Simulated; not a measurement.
# V_Mg-V_O (0) in a 54-atom cell of MgO (Fm-3m)

One charge state (0) of a complex in MgO (Fm-3m), run in a cell of 54 host atoms with 1 Mg and 1 O taken out.

Main program and level: unnamed code; plane-wave PAW DFT, r2SCAN and PBEsol; relaxation and single points of a defect supercell.

## 1. Set-up

The cell holds 52 atoms: 26 Mg and 26 O. Its edges and angles: a = 8.919 Å, b = 8.919 Å, c = 8.919 Å, α = 60.0°, β = 60.0°, γ = 60.0°. It derives from MgO (space group Fm-3m). Nearest the centre at fractional (0.583, 0.583, 0.417): O31 at 2.35 Å, O43 at 2.35 Å, Mg34 at 2.35 Å, Mg32 at 2.35 Å, Mg46 at 2.35 Å, Mg44 at 2.35 Å, O33 at 2.35 Å, O45 at 2.35 Å.

Known beforehand: the electronic dielectric constant, 3.23, and the static one, 10.09, from a response run on this crystal (DFPT, PBEsol) at that run's own cell.

The cell's shortest repeat is 8.9 Å.

Spin is on, and the cell's moment is fixed at 2 μB.

## 2. Relaxation, r2SCAN

Each atom starts 0.05 Å or so off its site in a random direction: a symmetric start keeps its symmetry, and would miss off-centre moves and Jahn–Teller distortions. Forces are taken at one point at (¼, ¼, ¼). The moment is locked at 2 μB to get this spin state; other moments, where tried, are runs of their own.

Contents of q0_M2.relax/input.yaml:

```yaml
crystal:
  lattice:
    - [0.0, 6.30659265, 6.30659265]
    - [6.30659265, 0.0, 6.30659265]
    - [6.30659265, 6.30659265, 0.0]
  atoms:
    - { symbol: Mg, position: [0.0, 0.0, 0.0] }
    - { symbol: O, position: [0.16666667, 0.16666667, 0.16666667] }
    - { symbol: Mg, position: [0.0, 0.0, 0.33333333] }
    - { symbol: O, position: [0.16666667, 0.16666667, 0.5] }
    - { symbol: Mg, position: [0.0, 0.0, 0.66666667] }
    - { symbol: O, position: [0.16666667, 0.16666667, 0.83333333] }
    - { symbol: Mg, position: [0.0, 0.33333333, 0.0] }
    - { symbol: O, position: [0.16666667, 0.5, 0.16666667] }
    - { symbol: Mg, position: [0.0, 0.33333333, 0.33333333] }
    - { symbol: O, position: [0.16666667, 0.5, 0.5] }
    - { symbol: Mg, position: [0.0, 0.33333333, 0.66666667] }
    - { symbol: O, position: [0.16666667, 0.5, 0.83333333] }
    - { symbol: Mg, position: [0.0, 0.66666667, 0.0] }
    - { symbol: O, position: [0.16666667, 0.83333333, 0.16666667] }
    - { symbol: Mg, position: [0.0, 0.66666667, 0.33333333] }
    - { symbol: O, position: [0.16666667, 0.83333333, 0.5] }
    - { symbol: Mg, position: [0.0, 0.66666667, 0.66666667] }
    - { symbol: O, position: [0.16666667, 0.83333333, 0.83333333] }
    - { symbol: Mg, position: [0.33333333, 0.0, 0.0] }
    - { symbol: O, position: [0.5, 0.16666667, 0.16666667] }
    - { symbol: Mg, position: [0.33333333, 0.0, 0.33333333] }
    - { symbol: O, position: [0.5, 0.16666667, 0.5] }
    - { symbol: Mg, position: [0.33333333, 0.0, 0.66666667] }
    - { symbol: O, position: [0.5, 0.16666667, 0.83333333] }
    - { symbol: Mg, position: [0.33333333, 0.33333333, 0.0] }
    - { symbol: O, position: [0.5, 0.5, 0.16666667] }
    - { symbol: Mg, position: [0.33333333, 0.33333333, 0.33333333] }
    - { symbol: Mg, position: [0.33333333, 0.33333333, 0.66666667] }
    - { symbol: O, position: [0.5, 0.5, 0.83333333] }
    - { symbol: Mg, position: [0.33333333, 0.66666667, 0.0] }
    - { symbol: O, position: [0.5, 0.83333333, 0.16666667] }
    - { symbol: Mg, position: [0.33333333, 0.66666667, 0.33333333] }
    - { symbol: O, position: [0.5, 0.83333333, 0.5] }
    - { symbol: Mg, position: [0.33333333, 0.66666667, 0.66666667] }
    - { symbol: O, position: [0.5, 0.83333333, 0.83333333] }
    - { symbol: Mg, position: [0.66666667, 0.0, 0.0] }
    - { symbol: O, position: [0.83333333, 0.16666667, 0.16666667] }
    - { symbol: Mg, position: [0.66666667, 0.0, 0.33333333] }
    - { symbol: O, position: [0.83333333, 0.16666667, 0.5] }
    - { symbol: Mg, position: [0.66666667, 0.0, 0.66666667] }
    - { symbol: O, position: [0.83333333, 0.16666667, 0.83333333] }
    - { symbol: Mg, position: [0.66666667, 0.33333333, 0.0] }
    - { symbol: O, position: [0.83333333, 0.5, 0.16666667] }
    - { symbol: Mg, position: [0.66666667, 0.33333333, 0.33333333] }
    - { symbol: O, position: [0.83333333, 0.5, 0.5] }
    - { symbol: Mg, position: [0.66666667, 0.33333333, 0.66666667] }
    - { symbol: O, position: [0.83333333, 0.5, 0.83333333] }
    - { symbol: Mg, position: [0.66666667, 0.66666667, 0.0] }
    - { symbol: O, position: [0.83333333, 0.83333333, 0.16666667] }
    - { symbol: O, position: [0.83333333, 0.83333333, 0.5] }
    - { symbol: Mg, position: [0.66666667, 0.66666667, 0.66666667] }
    - { symbol: O, position: [0.83333333, 0.83333333, 0.83333333] }
  host:
    repeats: [3, 3, 3]
    atoms:
      - { symbol: Mg, position: [0.0, 0.0, 0.0] }
      - { symbol: O, position: [0.5, 0.5, 0.5] }
basis:
  ecutwfc: 500
  xc_grid: 2
hamiltonian:
  xc: r2scan
kpoints:
  mp_grid: { grid: [1, 1, 1], shift: [0.25, 0.25, 0.25] }
magnetization:
  spin_polarized: true
  initial_magnetization: 2
  spin_locking: { lock_magnetization: hard }
scf:
  occupations: { method: fixed }
  max_iter: 80
output:
  forces: true
  charged_corrections:
    epsilon: 3.23
    static_epsilon: 10.09
    defect_position: [0.583333, 0.583333, 0.416667]
relax:
  f_tol: 0.02
  max_steps: 80
  random_displacement: { amplitude: 0.05, seed: 3369 }
checkpoint:
  write: "../q0_M2.relax.run"
  compress: false
  write_wavefunctions: true
  write_every: 100000
```

On the command line:

```bash
> dft run input.yaml --threads 4 --pin off --max-ram 7536MiB --backend cpu --events-out ev --progress --plain --runs-dir out
```

Numbers of over 12 decimals in the logs are rounded to 6 here.

Log:

```text
[... repeated set-up lines and file paths are left out, and long positions are rounded to six places ...]
Warning: This run holds its total moment fixed (magnetization.spin_locking.lock_magnetization: hard) and mixes its density by anderson or broyden (scf.mixing.algorithm, typed or taken by auto). [...]
Engine: dft, aarch64-unknown-linux-gnu
Pseudopotentials: kind: paw
Pseudopotential: Mg, paw, valence charge 10, recommended cutoff 500 eV (meta_gga), Mg.paw
Pseudopotential: O, paw, valence charge 6, recommended cutoff 500 eV (meta_gga), O.paw
Functional definition: r2SCAN
  parameter k0 = 0.174
  parameter k1 = 0.065
  parameter a1 = 4.9479
  exchange = r2scan_x(k0 = k0, k1 = k1, a1 = a1)
  correlation = r2scan_c
Crystal: 52 atoms, lattice volume = 501.666 Å³
Basis set: ecut = 500 eV, 12675 PW (Γ), exchange–correlation on 144×144×144 points (8 copies of the dense FFT grid, shifted against one another)
Bands: 261, of which v1, the nominal top of the filled ones, is band 208 counted from 1 (207 counted from 0)
Symmetry: 1 space group operations
k-points: 1
Non-local potential: Mg, projectors of the file, l = 0: 3, l = 1: 2, l = 2: 1
Non-local potential: O, projectors of the file, l = 0: 2, l = 1: 2, l = 2: 1
PAW form: soft (Blöchl's): semilocal exchange-correlation on the pseudo side does not see the compensation charge
PAW frozen core: Mg, regenerated for the run's functional (the file was generated under x = pbe(κ = 0.804, μ = 0.219515), c = pbe(β = 0.066725))
PAW frozen core: O, regenerated for the run's functional (the file was generated under x = pbe(κ = 0.804, μ = 0.219515), c = pbe(β = 0.066725))
PAW one-centre angular grid: Mg, 302 points (default); XC on 224 Gauss nodes
PAW one-centre angular grid: O, 302 points (default); XC on 160 Gauss nodes
Initial density: superposition of atomic densities (chi_scale 0.1, normalization cell, long waves kept (reshape's long-wave potential 0.28 eV rms))
Starting moments: Σ|m| = 2 μB on 52 of 52 sites
Initial wavefunctions: pseudopotential atomic-orbital guess
Functional: x = r2scan, c = r2scan; τ floored in thin density (d = 2e-4 eV/Å³)
SCF iter   1: F=—  HF=-64938.705415 eV  |F-HF|=—  |Δ(HF+E_count)|=         —  Δρ=4.77e-2 (↑3.60e-2 ↓4.77e-2)  dr2=1.96e1  dr2_τ=5.19e-1  dr2_m=6.59e-1  M=2.000 μB ∫|m|=2.076 μB  β_m=1.20  ethr=3.10e-3  ⟨swp⟩=5.0  Hψ=1504  notcnv=0  defer=100
preconditioner: auto → Resta (q_TF=auto, 2.644 Å⁻¹)  ε∞=3.1  [insulator: Δε(μ)=0.279 eV  Ē_g=16.692 eV  n_scr=168 (ndim 8)  ℏωp=23.9 eV  f_vac=0.003  ε∞_Penn≈3.1]
spin=Collinear: Resta preconditioning applied to the charge; magnetization (m = ρ↑ − ρ↓) channel mixes plain (no charge-response kernel on spin).
SCF iter   2: F=—  HF=-64943.882993 eV  |F-HF|=—  |Δ(HF+E_count)|=    5.18e0  Δρ=2.87e-2 (↑2.87e-2 ↓2.76e-2)  dr2=9.83e0  dr2_τ=1.06e-1  dr2_m=7.65e-3  M=2.000 μB ∫|m|=2.207 μB  β_m=1.20  ethr=3.10e-3  ⟨swp⟩=3.5  Hψ=876  notcnv=0  defer=101  κ⁻¹=1.0e0(r=1)
SCF iter   3: F=—  HF=-64946.612301 eV  |F-HF|=—  |Δ(HF+E_count)|=    2.73e0  Δρ=2.96e-2 (↑1.14e-2 ↓2.96e-2)  dr2=6.06e0  dr2_τ=1.74e-1  dr2_m=8.35e-1  M=2.000 μB ∫|m|=2.331 μB  β_m=1.20  ethr=2.36e-3  ⟨swp⟩=2.5  Hψ=881  notcnv=0  defer=100  κ⁻¹=1.2e-1(r=2)
SCF iter   4: F=—  HF=-64946.870742 eV  |F-HF|=—  |Δ(HF+E_count)|=   2.58e-1  Δρ=2.12e-2 (↑1.09e-2 ↓2.12e-2)  dr2=4.14e0  dr2_τ=6.46e-2  dr2_m=2.72e-1  M=2.000 μB ∫|m|=2.278 μB  β_m=1.20  ethr=1.46e-3  ⟨swp⟩=2.0  Hψ=602  notcnv=0  defer=101  κ⁻¹=1.7e-2(r=3)
SCF iter   5: F=—  HF=-64947.359138 eV  |F-HF|=—  |Δ(HF+E_count)|=   4.88e-1  Δρ=1.89e-2 (↑6.01e-3 ↓1.89e-2)  dr2=2.26e0  dr2_τ=6.58e-2  dr2_m=4.04e-1  M=2.000 μB ∫|m|=2.229 μB  β_m=1.20  ethr=9.95e-4  ⟨swp⟩=2.5  Hψ=657  notcnv=0  defer=101  κ⁻¹=4.5e-3(r=4)
SCF iter   6: F=—  HF=-64947.501804 eV  |F-HF|=—  |Δ(HF+E_count)|=   1.43e-1  Δρ=8.44e-3 (↑3.27e-3 ↓8.44e-3)  dr2=5.81e-1  dr2_τ=7.95e-3  dr2_m=6.26e-2  M=2.000 μB ∫|m|=2.195 μB  β_m=1.20  ethr=5.44e-4  ⟨swp⟩=2.5  Hψ=679  notcnv=0  defer=101  κ⁻¹=4.1e-3(r=5)
SCF iter   7: F=—  HF=-64947.501830 eV  |F-HF|=—  |Δ(HF+E_count)|=   2.65e-5  Δρ=7.78e-3 (↑3.21e-3 ↓7.78e-3)  dr2=5.09e-1  dr2_τ=6.55e-3  dr2_m=5.01e-2  M=2.000 μB ∫|m|=2.195 μB  β_m=1.20  ethr=1.40e-4  ⟨swp⟩=2.0  Hψ=494  notcnv=0  defer=102  κ⁻¹=3.0e-4(r=6)
SCF iter   8: F=—  HF=-64947.574459 eV  |F-HF|=—  |Δ(HF+E_count)|=   7.26e-2  Δρ=1.40e-2 (↑2.19e-3 ↓1.40e-2)  dr2=1.19e0  dr2_τ=2.52e-2  dr2_m=2.34e-1  M=2.000 μB ∫|m|=2.208 μB  β_m=1.20  ethr=1.22e-4  ⟨swp⟩=2.5  Hψ=596  notcnv=0  defer=102  κ⁻¹=1.9e-4(r=7)
SCF iter   9: F=—  HF=-64947.546726 eV  |F-HF|=—  |Δ(HF+E_count)|=   2.77e-2  Δρ=5.07e-3 (↑1.54e-3 ↓5.07e-3)  dr2=1.77e-1  dr2_τ=3.64e-3  dr2_m=2.70e-2  M=2.000 μB ∫|m|=2.183 μB  β_m=1.20  ethr=1.22e-4  ⟨swp⟩=2.0  Hψ=529  notcnv=0  defer=102  κ⁻¹=5.9e-5(r=8)
SCF iter  10: F=—  HF=-64947.551244 eV  |F-HF|=—  |Δ(HF+E_count)|=   4.52e-3  Δρ=1.06e-2 (↑1.29e-3 ↓1.06e-2)  dr2=7.70e-1  dr2_τ=1.40e-2  dr2_m=1.28e-1  M=2.000 μB ∫|m|=2.205 μB  β_m=1.20  ethr=4.26e-5  ⟨swp⟩=2.0  Hψ=578  notcnv=0  defer=102  κ⁻¹=5.5e-5(r=8)
SCF iter  11: F=—  HF=-64947.553628 eV  |F-HF|=—  |Δ(HF+E_count)|=   2.38e-3  Δρ=8.59e-3 (↑1.08e-3 ↓8.59e-3)  dr2=4.94e-1  dr2_τ=9.06e-3  dr2_m=8.19e-2  M=2.000 μB ∫|m|=2.191 μB  β_m=1.20  ethr=4.26e-5  ⟨swp⟩=2.0  Hψ=509  notcnv=0  defer=102  κ⁻¹=6.5e-5(r=8)
SCF iter  12: F=—  HF=-64947.554308 eV  |F-HF|=—  |Δ(HF+E_count)|=   6.80e-4  Δρ=3.09e-3 (↑5.28e-4 ↓3.09e-3)  dr2=5.73e-2  dr2_τ=1.13e-3  dr2_m=1.08e-2  M=2.000 μB ∫|m|=2.185 μB  β_m=1.20  ethr=4.26e-5  ⟨swp⟩=2.0  Hψ=511  notcnv=0  defer=102  κ⁻¹=4.9e-5(r=8)
SCF iter  13: F=—  HF=-64947.558571 eV  |F-HF|=—  |Δ(HF+E_count)|=   4.26e-3  Δρ=1.24e-2 (↑4.47e-4 ↓1.24e-2)  dr2=1.02e0  dr2_τ=1.88e-2  dr2_m=1.77e-1  M=2.000 μB ∫|m|=2.224 μB  β_m=1.20  ethr=1.38e-5  ⟨swp⟩=2.0  Hψ=512  notcnv=0  defer=102  κ⁻¹=8.3e-5(r=8)
SCF iter  14: F=—  HF=-64947.554493 eV  |F-HF|=—  |Δ(HF+E_count)|=   4.08e-3  Δρ=1.95e-3 (↑3.41e-4 ↓1.95e-3)  dr2=2.35e-2  dr2_τ=4.47e-4  dr2_m=4.16e-3  M=2.000 μB ∫|m|=2.183 μB  β_m=1.20  ethr=1.38e-5  ⟨swp⟩=1.5  Hψ=427  notcnv=0  defer=98  κ⁻¹=4.2e-5(r=8)
SCF iter  15: F=—  HF=-64947.555134 eV  |F-HF|=—  |Δ(HF+E_count)|=   6.40e-4  Δρ=1.57e-3 (↑2.21e-4 ↓1.57e-3)  dr2=1.64e-2  dr2_τ=2.90e-4  dr2_m=2.70e-3  M=2.000 μB ∫|m|=2.180 μB  β_m=1.20  ethr=5.65e-6  ⟨swp⟩=2.0  Hψ=428  notcnv=0  defer=102  κ⁻¹=2.3e-5(r=8)
SCF iter  16: F=—  HF=-64947.556726 eV  |F-HF|=—  |Δ(HF+E_count)|=   1.59e-3  Δρ=6.88e-3 (↑1.10e-4 ↓6.88e-3)  dr2=3.16e-1  dr2_τ=5.75e-3  dr2_m=5.45e-2  M=2.000 μB ∫|m|=2.186 μB  β_m=1.20  ethr=3.95e-6  ⟨swp⟩=1.5  Hψ=560  notcnv=0  defer=99  κ⁻¹=2.4e-5(r=8)
[...]
SCF iter  10: F=—  HF=-64949.057071 eV  |F-HF|=—  |Δ(HF+E_count)|=   6.36e-6  Δρ=2.73e-4 (↑1.67e-5 ↓2.73e-4)  dr2=5.27e-4  dr2_τ=9.03e-6  dr2_m=8.58e-5  M=2.000 μB ∫|m|=2.175 μB  β_m=1.20  ethr=6.35e-8  ⟨swp⟩=1.0  Hψ=424  notcnv=0  defer=98  κ⁻¹=7.0e-7(r=8)
SCF iter  11: F=—  HF=-64949.057061 eV  |F-HF|=—  |Δ(HF+E_count)|=   1.03e-5  Δρ=1.36e-4 (↑1.01e-5 ↓1.36e-4)  dr2=1.17e-4  dr2_τ=1.95e-6  dr2_m=2.06e-5  M=2.000 μB ∫|m|=2.175 μB  β_m=1.20  ethr=6.35e-8  ⟨swp⟩=1.0  Hψ=424  notcnv=0  defer=98  κ⁻¹=5.0e-7(r=8)
SCF iter  12: F=—  HF=-64949.057058 eV  |F-HF|=—  |Δ(HF+E_count)|=   2.46e-6  Δρ=8.99e-5 (↑5.94e-6 ↓8.99e-5)  dr2=4.43e-5  dr2_τ=7.63e-7  dr2_m=8.95e-6  M=2.000 μB ∫|m|=2.175 μB  β_m=1.20  ethr=2.81e-8  ⟨swp⟩=1.0  Hψ=424  notcnv=0  defer=98  κ⁻¹=2.9e-7(r=8)
SCF iter  13: F=—  HF=-64949.057649 eV  |F-HF|=—  |Δ(HF+E_count)|=   5.91e-4  Δρ=1.30e-5 (↑3.58e-6 ↓1.30e-5)  dr2=1.01e-6  dr2_τ=2.26e-8  dr2_m=2.14e-7  M=2.000 μB ∫|m|=2.175 μB  β_m=1.20  ethr=1.06e-8  ⟨swp⟩=2.0  Hψ=564  notcnv=0  defer=98  κ⁻¹=2.8e-5(r=8)
SCF iter  14: F=—  HF=-64949.057649 eV  |F-HF|=—  |Δ(HF+E_count)|=   6.07e-8  Δρ=6.74e-6 (↑2.82e-6 ↓6.74e-6)  dr2=3.18e-7  dr2_τ=4.58e-9  dr2_m=3.75e-8  M=2.000 μB ∫|m|=2.175 μB  β_m=1.20  ethr=2.43e-10  ⟨swp⟩=2.0  Hψ=606  notcnv=0  defer=98  κ⁻¹=1.8e-5(r=8)
SCF iter  15: F=—  HF=-64949.057649 eV  |F-HF|=—  |Δ(HF+E_count)|=   1.36e-8  Δρ=3.90e-6 (↑1.48e-6 ↓3.90e-6)  dr2=1.16e-7  dr2_τ=2.21e-9  dr2_m=1.63e-8  M=2.000 μB ∫|m|=2.175 μB  β_m=1.20  ethr=7.66e-11  ⟨swp⟩=2.0  Hψ=567  notcnv=0  defer=98  κ⁻¹=8.3e-6(r=8)
SCF iter  16: F=-64949.057649 eV  HF=-64949.057649 eV  |F-HF|=9.39e-10  |Δ(HF+E_count)|=   5.15e-9  Δρ=1.04e-6 (↑7.59e-7 ↓1.04e-6)  dr2=9.77e-9  dr2_τ=1.92e-10  dr2_m=6.83e-10  M=2.000 μB ∫|m|=2.175 μB  ethr=2.40e-11  ⟨swp⟩=3.0  Hψ=1131  notcnv=0
SCF 6 converged in 16 iterations: F = -64949.057649 eV  dr2 = 9.77e-9
relax step   6: F+E_penalty+E_count = -64949.05764931 eV  Δ(F+E_penalty+E_count) = -3.208e-4 eV  max|allowed force component| = 1.295e-2 eV/Å  Δτ_max = 0.0021 Å  (16 SCF iters, accepted)
NSCF: frozen V_eff on 1 k-points
the band table was solved once a step of the walk had ended and its energy, with any forces and stress, was formed, with the checks that follow a solve (2196 applications of the Hamiltonian). They found nothing against the state; [...]
iter 1 solved again at ethr=2.30e-12 eV; its pass at ethr=3.10e-3 eV (dr2=9.59e-9 eV) is discarded
SCF iter   1: F=—  HF=-64949.057649 eV  |F-HF|=—  |Δ(HF+E_count)|=         —  Δρ=1.04e-6 (↑7.60e-7 ↓1.04e-6)  dr2=9.79e-9  dr2_τ=1.93e-10  dr2_m=6.84e-10  M=2.000 μB ∫|m|=2.175 μB  β_m=1.20  ethr=2.30e-12  ⟨swp⟩=2.5  Hψ=1739  notcnv=0
SCF iter   2: F=—  HF=-64949.057649 eV  |F-HF|=—  |Δ(HF+E_count)|=  6.55e-10  Δρ=8.74e-7 (↑5.99e-7 ↓8.74e-7)  dr2=5.64e-9  dr2_τ=1.77e-10  dr2_m=9.14e-10  M=2.000 μB ∫|m|=2.175 μB  β_m=1.20  ethr=2.30e-12  ⟨swp⟩=2.0  Hψ=930  notcnv=0  κ⁻¹=1.0e0(r=1)
SCF iter   3: F=—  HF=-64949.057649 eV  |F-HF|=—  |Δ(HF+E_count)|=  9.53e-10  Δρ=1.77e-6 (↑4.64e-7 ↓1.77e-6)  dr2=2.28e-8  dr2_τ=3.96e-10  dr2_m=3.29e-9  M=2.000 μB ∫|m|=2.175 μB  β_m=1.20  ethr=1.36e-12  ⟨swp⟩=2.0  Hψ=737  notcnv=0  κ⁻¹=4.5e-2(r=2)
SCF iter   4: F=—  HF=-64949.057649 eV  |F-HF|=—  |Δ(HF+E_count)|=  1.89e-10  Δρ=1.06e-6 (↑4.72e-7 ↓1.06e-6)  dr2=9.32e-9  dr2_τ=1.54e-10  dr2_m=9.63e-10  M=2.000 μB ∫|m|=2.175 μB  β_m=1.20  ethr=1.36e-12  ⟨swp⟩=1.0  Hψ=530  notcnv=0  κ⁻¹=4.8e-3(r=3)
SCF iter   5: F=-64949.057649 eV  HF=-64949.057649 eV  |F-HF|=4.37e-11  |Δ(HF+E_count)|=  7.79e-10  Δρ=4.48e-7 (↑2.86e-7 ↓4.48e-7)  dr2=1.62e-9  dr2_τ=2.55e-11  dr2_m=1.02e-10  M=2.000 μB ∫|m|=2.175 μB  ethr=1.36e-12  ⟨swp⟩=2.0  Hψ=942  notcnv=0
SCF 7 converged in 5 iterations: F = -64949.057649 eV  dr2 = 1.62e-9
NSCF: frozen V_eff on 1 k-points
the band table was solved once a step of the walk had ended and its energy, with any forces and stress, was formed, with the checks that follow a solve (1567 applications of the Hamiltonian). They found nothing against the state; [...]
SCF converged after 5 iterations
Stability not checked: this state was not tested for a lower state beside it, because the mixer in use, unlike msr1, does not test its closes by its own steps (another_mixer; see scf.mixing.algorithm and scf.lower_state_search)
Magnetization: 2.0000 μB (209.0000 up, 207.0000 down)
Absolute magnetization: 2.1741 μB (∫|ρ↑−ρ↓|, with the PAW one-centre terms)
Spin contamination: 0.0045 ħ² per cell (⟨S²⟩ above its minimum at these occupations)
Per-site moments (μB) at R_I (Å): [(0.000889921, 0.840364), (0.027426, 0.863701), (0.000764466, 0.863701), [... 49 left out ...]
Free energy (F): -64949.057649 eV
Harris-Foulkes:  -64949.057649 eV  (|F-HF|=4.37e-11)
Internal energy: -64949.057649 eV  (E = F + TS)
E sigma→0 (E₀):  -64949.057649 eV
Fermi energy:    8.491973 (↑ 9.555560, ↓ 7.408968) eV
--- Per-component energies (eV) ---
  E_band       = -8306.341758
  E_kinetic    = 6669.993382
  E_local      = -43772.666265  (includes V_loc(G=0)·N_el)
  E_nonlocal   = 3708.176179
  E_hartree    = 15387.017783
  E_xc         = -2680.656590
  E_vxc        = -3869.662257  (∫ρ·V_xc dr)
  E_paw        = -11855.438008  (= ΣΔE_a)
  E_vpaw       = -2067.219893  (= ΣTr[D̂ρ^β])
  E_aug_tail   = 0.026635  (compensation charges beyond the density's cutoff)
  E_vtau       = 250.974490  (kinetic-family band-sum trace: ∫τ·v_τ [+ j·A + Jᵃ·Aᵃ] dr)
  E_ewald      = -32403.998890
  E_core_change = -1.511876  (= ΣΔE_core)
  E_smearing   = -0.000000  (= −TS)
  E_closure    = -0.000000  (closes the sum)
  Σ components = -64949.057649   (vs F -64949.057649, Δ=0.00e0)
--- Forces (eV/Å), atoms counted from 1 ---
  atom   1  Mg     0.00433347     0.00138985     0.01117799
  atom   2  O      0.00414143    -0.00067913    -0.00040187
  [... 23 atoms left out ...]
  atom  26  O     -0.00275265    -0.00364255    -0.00266101
  [... 4 atoms left out ...]
  atom  31  O     -0.00166868    -0.00894028    -0.00046462
  atom  32  Mg    -0.00131189    -0.00007672     0.00607739
  atom  33  O     -0.00504785     0.00111369    -0.00299100
  atom  34  Mg    -0.00747729    -0.00034741    -0.00704122
  [... 8 atoms left out ...]
  atom  43  O     -0.00243574    -0.00570168     0.00541306
  atom  44  Mg     0.00382619    -0.00065046     0.00372874
  atom  45  O      0.00442225     0.00487014     0.00200450
  atom  46  Mg    -0.00129897    -0.00015180     0.00303778
  [... 1 atom left out ...]
  atom  48  Mg     0.01098595     0.01188350    -0.00292395
  [... 4 atoms left out ...]
  max |Σ_I F_I| component: 2.24e-2 eV/Å
--- Band table (eV) ---
  k-point 0 ↑: bands = ["-67.9047", "-67.8703", "-67.8528", "-67.8454", [... 253 left out ...] "20.8238", "20.9061", "20.9696", "21.0077"]
  k-point 0 ↓: bands = ["-67.8963", "-67.8619", "-67.8413", "-67.8368", [... 253 left out ...] "20.9119", "20.9470", "21.0146", "21.0494"]
--- Relaxed structure (6 steps of the walk, 6 accepted, 0 SCFs on fresh bases) ---
  F+E_penalty+E_count = -64949.05764931 eV   max|allowed force component| = 1.295e-2 eV/Å
  atoms:
    - { symbol: Mg, position: [0.001803, 0.002768, -0.000534] }
    - { symbol: O, position: [0.167053, 0.166306, 0.166899] }
    [... 23 atoms left out ...]
    - { symbol: O, position: [0.499881, 0.500345, 0.168575] }
    [... 4 atoms left out ...]
    - { symbol: O, position: [0.488826, 0.842108, 0.159424] }
    - { symbol: Mg, position: [0.330773, 0.675939, 0.324954] }
    - { symbol: O, position: [0.488491, 0.843043, 0.512035] }
    - { symbol: Mg, position: [0.329934, 0.676174, 0.670173] }
    [... 8 atoms left out ...]
    - { symbol: O, position: [0.841885, 0.489182, 0.158358] }
    - { symbol: Mg, position: [0.676213, 0.330631, 0.323846] }
    - { symbol: O, position: [0.840442, 0.490559, 0.511099] }
    - { symbol: Mg, position: [0.673657, 0.331004, 0.670067] }
    [... 1 atom left out ...]
    - { symbol: Mg, position: [0.666289, 0.666978, 0.007648] }
    [... 4 atoms left out ...]
```

Run time: 4.4 min. Hardware: 4 threads of Arm Neoverse V2, shared host; peak memory 2.4 GiB; 17 min of CPU time.

[end of part 1 of 2]

[Logs are printed without paths, hosts, clocks, repeated set-up lines and the standing remarks that a program may print on its own settings, such as how far it seeks lower states.]

[Hosts, paths, dates, database ids (printed as entryN), source tags and the programs' standing remarks are cut or masked in the printed files.]

[A defect's name tells the site on which it was built; relaxed atoms can leave that site.]

[For some hosts the program warned that the k-mesh of the response run may be too coarse for force constants and the static dielectric constant; such warnings are not shown here.]
